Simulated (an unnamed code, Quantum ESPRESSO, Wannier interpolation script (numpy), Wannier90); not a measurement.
# GaFe3: intrinsic Hall effects, part 3 of 4

Aim: the intrinsic anomalous Hall and Nernst conductivities of GaFe3, and how far they are converged.

Quantum ESPRESSO and Wannier90; PBE, plane waves, spinors with spin–orbit coupling; Wannier interpolation.

So far. Step 2 (SCF on spinors): The run ends ferromagnetic, in the typed pattern.

## Step 9: Berry-phase sums

Level of this step: Wannier interpolation of PBE plane-wave DFT on spinors with spin-orbit coupling, PseudoDojo norm-conserving fully relativistic potentials; rigid bands, intrinsic parts; majority spin along the axis (Wannier interpolation script (numpy)).

Now the model is summed over the zone. Several meshes show the convergence; the finer ones use the symmetry of the state to skip equivalent points.

A script takes Wannier90's subspace and gauge as they are, with no iterations of its own, and reads the exact spin matrices. Pairs of states closer than 0.02 eV are damped in the spin and orbital sums (the key broadening serves the optics alone). Meshes are rounded to multiples of the Wannier mesh, and the results are averaged over the point group, which imposes its zeros and equalities. The key l_leaves_out drops the listed p shells from the orbital operator. Vectors are given as (σ_yz, σ_zx, σ_xy). The axis is that of the majority spin, which the programs print as a positive magnetization (up less down electrons); the magnetic moment of electrons points against their spin, so papers that count along it give the other sign.

Contents of berry.in:

```
seed = w
model = wannier90
reduce_mesh = true
fermi_energy = 17.68163
temperature = 300
threads = 8
electrons = 27
moments = -0.000 0.000 -0.079  0.000 0.000 2.481  0.000 -0.000 2.199  0.000 -0.000 2.199
meshes = 28 28 28  64 64 64  96 96 96
outer_window = 7.12 61.48
frozen_window = 7.12 20.68
l_leaves_out = 4 7 10  # p shells of the metals
broadening = 0.2
plane = -0.0 -0.5 -0.5  0 1 0  0 0 1
plane_points = 61
node_window = 0.2
node_mesh = 10
```

Started as:

```bash
$ python berry.py berry.in
```

Log:

```text
Wannier interpolation of Berry-phase quantities

 bands 126, functions 62, k-points 64 (4 4 4), neighbours 8
 states in the outer window: 110 to 125; frozen: 32 to 38
 subspace: Omega_I = 38.6065 A^2 [...]; least singular value of the projections 2.69e-01; [...]; share on the trial orbitals 0.9801
 total spread 69.3644 A^2
   n      centre (A)                     spread (A^2)
   1    0.0000    0.0000    0.0000     1.3147
   2    0.0000    0.0000    0.0000     1.2968
   3    0.0000    0.0000    0.0000     1.3451
   4    0.0000    0.0000    0.0000     1.3268
   5    0.0000    0.0000    0.0000     1.3451
   6    0.0000    0.0000    0.0000     1.3268
[...]
sums are averaged over 16 operations of the point group (8 with time reversal)
 Fermi level of the model for 27 electrons at 300 K: 17.6467 eV (-35 meV from the typed one)
 model ready after 26 s

 anomalous Hall conductivity at the Fermi level (S/cm)
   mesh            T = 0: yz          zx          xy    |  T: yz          zx          xy       seconds   points summed
   28   28   28          0.0         0.0     -1333.1  |         0.0         0.0     -1129.6      35.0     21952
   64   64   64          0.0         0.0     -1388.3  |         0.0         0.0     -1115.7      35.9     22336
   96   96   96          0.0         0.0     -1531.9  |         0.0         0.0     -1147.9     105.4     68032
 mesh 28 28 28: spin Hall z:xy x:yz y:zx    -422.4     -24.2      34.3; orbital    1746.0    1723.2    1694.9; Nernst   0.000   0.000   1.208
 mesh 64 64 64: spin Hall z:xy x:yz y:zx    -423.9     -24.7      23.6; orbital    1749.1    1724.5    1692.8; Nernst   0.000   0.000   1.468
 mesh 96 96 96: spin Hall z:xy x:yz y:zx    -422.8     -24.1      23.1; orbital    1749.5    1724.7    1693.7; Nernst   0.000   0.000   1.091
 largest part removed by the averaging on the shifted mesh 28 28 28 (noise of model and mesh): ahc 15, shc 18, ohc 16

 at the Fermi level, T = 300 K: states below 27.000, density of states 4.563 /eV a cell
 anomalous Nernst conductivity yz zx xy (A/(m K)):     0.000     0.000     1.091
 plasma energies xx yy zz (eV):    4.892    4.892    4.875
 spin moment of the model (muB):    0.000    0.000    6.648
 orbital moment about the atoms (muB):   0.0000   0.0000   0.2550
 spin Hall conductivity ((hbar/e) S/cm); rows current, columns field
   x         0.0        0.0        0.0
             0.0        0.0      -24.1
             0.0      -23.1        0.0
   y         0.0        0.0       24.1
             0.0        0.0        0.0
            23.1        0.0        0.0
   z         0.0     -422.8        0.0
           422.8        0.0        0.0
             0.0        0.0        0.0
 orbital (atom-centred) Hall conductivity ((hbar/e) S/cm); rows current, columns field
   x         0.0        0.0        0.0
             0.0        0.0     1724.7
             0.0    -1693.7        0.0
   y         0.0        0.0    -1724.7
             0.0        0.0        0.0
          1693.7        0.0        0.0
   z         0.0     1749.5        0.0
         -1749.5        0.0        0.0
             0.0        0.0        0.0
[...]
curvature map on 61 x 61 points: largest |Omega| x y z (A^2)     2049.4     1233.9     1234.7

 touching points of neighbouring bands within 0.2 eV: 40 found (25 s; the search isn't exhaustive)
    k (fractional)              lower band  E-EF (eV)  Chern number
   0.3185   0.0113   0.3298       26       0.099 line or unresolved
   0.0113   0.3184   0.3298       26       0.099 line or unresolved
   0.3133   0.2995  -0.3872       27      -0.118 line or unresolved
   0.4091   0.4090   0.0000       27       0.000 line or unresolved
   0.0020   0.4131   0.4151       29      -0.007 line or unresolved
   0.4131   0.0020   0.4151       29      -0.007 line or unresolved
   0.1211   0.4049  -0.4740       26      -0.161 line or unresolved
   0.4049   0.1211  -0.4740       26      -0.161 line or unresolved
   0.3408   0.1183  -0.2225       27      -0.044 line or unresolved
   0.1183   0.3408  -0.2225       27      -0.044 line or unresolved
   0.0489   0.4827  -0.4684       29      -0.056 line or unresolved
   0.4827   0.0489  -0.4684       29      -0.056 line or unresolved
  -0.3757   0.1422  -0.4023       28      -0.161 line or unresolved
   0.1422  -0.3757  -0.4023       28      -0.161 line or unresolved
   0.4369  -0.1585   0.0000       27      -0.039 line or unresolved
  -0.1585   0.4369   0.0000       27      -0.039 line or unresolved
  -0.0689   0.4047   0.3628       29      -0.030 line or unresolved
   0.4047  -0.0689   0.3628       29      -0.030 line or unresolved
   0.4317   0.4317   0.0344       29      -0.008 line or unresolved
   0.4008  -0.0671   0.3337       26      -0.079 line or unresolved
  -0.0671   0.4008   0.3337       26      -0.079 line or unresolved
  -0.2371  -0.4407   0.0000       27      -0.015 line or unresolved
  -0.4407  -0.2371   0.0000       27      -0.015 line or unresolved
  -0.3888   0.1014  -0.2874       29       0.194 line or unresolved
   0.1014  -0.3888  -0.2874       29       0.194 line or unresolved
   0.4136   0.0766   0.4902       29      -0.017 line or unresolved
   0.0766   0.4136   0.4902       29      -0.017 line or unresolved
  -0.2881  -0.2881   0.4115       26      -0.135 line or unresolved
   0.4132   0.0117   0.4249       29      -0.008 line or unresolved
   0.0117   0.4132   0.4249       29      -0.008 line or unresolved
   0.3460   0.4427  -0.0967       29      -0.092 line or unresolved
   0.4427   0.3460  -0.0967       29      -0.092 line or unresolved
   0.2371   0.2371  -0.2035       27      -0.015 line or unresolved
   0.3205   0.2929  -0.3866       27      -0.121 line or unresolved
  -0.1052   0.4303   0.3250       27      -0.165 line or unresolved
   0.4303  -0.1052   0.3250       27      -0.165 line or unresolved
  -0.3915   0.0219  -0.4135       29      -0.012 line or unresolved
   0.0219  -0.3915  -0.4135       29      -0.012 line or unresolved
   0.1585  -0.4369   0.0000       27      -0.039 line or unresolved
  -0.4369   0.1585   0.0000       27      -0.039 line or unresolved

 done after 249 s
```

Wall time 4.2 min (8 threads of Arm Neoverse V1, shared host); peak memory 0.94 GiB.

Counting electrons on the dense mesh moves the Fermi energy by -35 meV from the typed one; the mesh and smearing of the self-consistent run and the miss of the model all enter. All sums of the script use the moved value.

The model follows the run's bands within 1.5 eV of the Fermi energy to 11 meV r.m.s. and 149 meV at worst, inside the 50 and 400 meV that were set as limits.

On the meshes from coarse to fine the Hall conductivity along the spin axis at 300 K reads -1130, -1116 and -1148 S/cm. The last step changes it by about 3 %, so at the Fermi energy the sum has settled for this model.

On the meshes from coarse to fine the spin Hall component z:xy at 300 K reads -422, -424 and -423 (hbar/e) S/cm. The last step changes it by under 1 %, so at the Fermi energy the sum has settled for this model.

T = 300 K, mesh [96, 96, 96]. Table of anomalous Hall conductivity, xy by shift of the Fermi energy, zero at the neutral filling:

```
shift of the Fermi energy (eV)  anomalous Hall conductivity, xy (S/cm)
                         -1.50                                    -412
                         -1.35                                    -235
                         -1.20                                    -285
                         -1.05                                   -96.6
                         -0.95                                    -194
                         -0.80                                    -730
                         -0.65                                   -1561
                         -0.50                                    -518
                         -0.35                                    -818
                         -0.20                                    -165
                         -0.05                                    -922
                          0.00                                   -1148
                          0.05                                   -1071
                          0.20                                    -435
                          0.35                                    -386
                          0.50                                   -70.9
                          0.65                                   -38.6
                          0.80                                   -42.8
                          0.95                                     -42
                          1.05                                   -75.9
                          1.20                                    -7.6
                          1.35                                     505
                          1.50                                     934
```

T = 300 K, mesh [96, 96, 96]. Table of spin Hall conductivity, z:xy by shift of the Fermi energy, zero at the neutral filling:

```
shift of the Fermi energy (eV)  spin Hall conductivity, z:xy ((hbar/e) S/cm)
                         -1.50                                         -39.9
                         -1.40                                         -97.3
                         -1.30                                          -175
                         -1.20                                           -35
                         -1.10                                         -34.3
                         -1.00                                          93.9
                         -0.90                                           244
                         -0.80                                           140
                         -0.65                                           560
                         -0.55                                           213
                         -0.45                                         -59.9
                         -0.35                                          -213
                         -0.25                                          -175
                         -0.15                                          -162
                         -0.05                                          -326
                          0.00                                          -423
                          0.05                                          -382
                          0.15                                          -132
                          0.25                                         -50.2
                          0.35                                         -53.7
                          0.45                                         -28.7
                          0.55                                          32.5
                          0.65                                          67.2
                          0.80                                          67.6
                          0.90                                          45.3
                          1.00                                          26.9
                          1.10                                           7.3
                          1.20                                         -65.4
                          1.30                                          -257
                          1.40                                         -43.2
                          1.50                                          93.4
```

Sign(Ω) log10(1 + |Ω|/Å²), Ω along z of the filled states over k along [0.0, 1.0, 0.0] and k along [0.0, 0.0, 1.0].

Values, 12 rows by 16 columns, each cell a mean:
```
-0.04  0.02  0.12  0.16  0.30  0.79  1.53  0.96  0.86  1.32  0.85  0.39  0.17 -0.01  0.04 -0.06
 0.09  0.22  0.23  0.21  0.31  0.70  0.70  0.23  0.11  0.26  0.53  0.63  0.49  0.23 -0.01  0.05
 0.09  0.20  0.18  0.14  0.35  0.28  0.13  0.07  0.07  0.08  0.10  0.13  0.16  0.21  0.55  0.09
 0.32  0.45  0.33  0.34  0.18  0.08  0.07  0.06  0.06  0.07  0.08  0.09  0.12  0.15  1.04  0.18
 1.07  1.22  0.44  0.17  0.07  0.07  0.07  0.07  0.07  0.07  0.07  0.08  0.09  0.11  1.05  1.09
 1.12  0.81  0.02  0.07  0.06  0.07  0.07  0.07  0.07  0.07  0.07  0.06  0.07  0.09  0.40  0.94
 0.94  0.40  0.09  0.07  0.06  0.07  0.07  0.07  0.07  0.07  0.07  0.06  0.07  0.02  0.81  1.12
 1.09  1.05  0.11  0.09  0.08  0.07  0.07  0.07  0.07  0.07  0.07  0.07  0.17  0.44  1.22  1.07
 0.18  1.04  0.15  0.12  0.09  0.08  0.07  0.06  0.06  0.07  0.08  0.18  0.34  0.33  0.45  0.32
 0.09  0.55  0.21  0.16  0.13  0.10  0.08  0.07  0.07  0.13  0.28  0.35  0.14  0.18  0.20  0.09
 0.05 -0.01  0.23  0.49  0.63  0.53  0.26  0.11  0.23  0.70  0.70  0.31  0.21  0.23  0.22  0.09
-0.06  0.04 -0.01  0.17  0.39  0.85  1.32  0.86  0.96  1.53  0.79  0.30  0.16  0.12  0.02 -0.04
```
Columns: k along [0.0, 1.0, 0.0] from -0.5 to 0.5; rows upwards: k along [0.0, 0.0, 1.0] from -0.5 to 0.5.

Touching points found near the Fermi energy:

```
     k1       k2       k3  lower band of the model  E - EF (eV)  Chern number (0: line or unresolved)
 0.3185   0.0113   0.3298                       26        0.099                                     0
 0.0113   0.3184   0.3298                       26        0.099                                     0
 0.3133   0.2995  -0.3872                       27       -0.118                                     0
 0.4091    0.409        0                       27            0                                     0
  0.002   0.4131   0.4151                       29       -0.007                                     0
 0.4131    0.002   0.4151                       29       -0.007                                     0
 0.1211   0.4049   -0.474                       26       -0.161                                     0
 0.4049   0.1211   -0.474                       26       -0.161                                     0
 0.3408   0.1183  -0.2225                       27       -0.044                                     0
 0.1183   0.3408  -0.2225                       27       -0.044                                     0
 0.0489   0.4827  -0.4684                       29       -0.056                                     0
 0.4827   0.0489  -0.4684                       29       -0.056                                     0
-0.3757   0.1422  -0.4023                       28       -0.161                                     0
 0.1422  -0.3757  -0.4023                       28       -0.161                                     0
 0.4369  -0.1585        0                       27       -0.039                                     0
-0.1585   0.4369        0                       27       -0.039                                     0
-0.0689   0.4047   0.3628                       29        -0.03                                     0
 0.4047  -0.0689   0.3628                       29        -0.03                                     0
 0.4317   0.4317   0.0344                       29       -0.008                                     0
 0.4008  -0.0671   0.3337                       26       -0.079                                     0
-0.0671   0.4008   0.3337                       26       -0.079                                     0
-0.2371  -0.4407        0                       27       -0.015                                     0
-0.4407  -0.2371        0                       27       -0.015                                     0
-0.3888   0.1014  -0.2874                       29        0.194                                     0
 0.1014  -0.3888  -0.2874                       29        0.194                                     0
 0.4136   0.0766   0.4902                       29       -0.017                                     0
 0.0766   0.4136   0.4902                       29       -0.017                                     0
-0.2881  -0.2881   0.4115                       26       -0.135                                     0
 0.4132   0.0117   0.4249                       29       -0.008                                     0
 0.0117   0.4132   0.4249                       29       -0.008                                     0
  0.346   0.4427  -0.0967                       29       -0.092                                     0
 0.4427    0.346  -0.0967                       29       -0.092                                     0
 0.2371   0.2371  -0.2035                       27       -0.015                                     0
 0.3205   0.2929  -0.3866                       27       -0.121                                     0
-0.1052   0.4303    0.325                       27       -0.165                                     0
 0.4303  -0.1052    0.325                       27       -0.165                                     0
-0.3915   0.0219  -0.4135                       29       -0.012                                     0
 0.0219  -0.3915  -0.4135                       29       -0.012                                     0
 0.1585  -0.4369        0                       27       -0.039                                     0
-0.4369   0.1585        0                       27       -0.039                                     0
```

Lorentzian half width 0.2 eV; sound only where both levels lie in the frozen window. Interband conductivity against photon energy:

```
photon energy (eV)  Re xx = Re yy (S/cm)  Re zz (S/cm)  Re xy (S/cm)  Im xy (S/cm)
            0.0000                  2858          2865          -438             0
            0.2500                  2599          2633          -300          -118
            0.5000                  2577          2606          -261           -70
            0.7500                  2818          2837          -315           -77
            1.0000                  3598          3606          -318          -158
            1.2500                  4901          4906          -321          -204
            1.5000                  6247          6237          -283          -376
            1.7500                  6336          6340           -62          -372
            2.0000                  5934          5942           -26          -280
            2.2500                  6070          6065            -3          -261
            2.5000                  5907          5895            20          -238
            2.7500                  5810          5802            44          -223
            3.0000                  5389          5386            74          -200
            3.2500                  4929          4930            97          -167
            3.5000                  4332          4334           101          -123
            3.7500                  4056          4058            79          -103
            4.0000                  4170          4172            77          -105
            4.2500                  4091          4094            86           -99
            4.5000                  3998          4000            99           -89
            4.7500                  4099          4102           115           -65
            5.0000                  4286          4289           111           -33
            5.2500                  4549          4551            97            -8
            5.5000                  4492          4491            76             3
            5.7500                  4042          4042            62            10
            6.0000                  3662          3664            43            14
```

[end of part 3 of 4]

[Logs and program files are shortened in this print: banners, set-up blocks, solver, clock and traceback lines can be left out without a mark of their own.]

[Logs are printed without paths, hosts, clocks, repeated set-up lines and the standing remarks that a program may print on its own settings, such as how far it seeks lower states.]

[Hosts, paths, dates, database ids (printed as entryN), source tags and the programs' standing remarks are cut or masked in the printed files.]

[Where a cell is said to come from a database of computed structures, the database is the Materials Project.]

[Lattice constants of own cells that a recipe calls measured were typed without a cited source.]

[This study's Quantum ESPRESSO runs used version 7.5.]
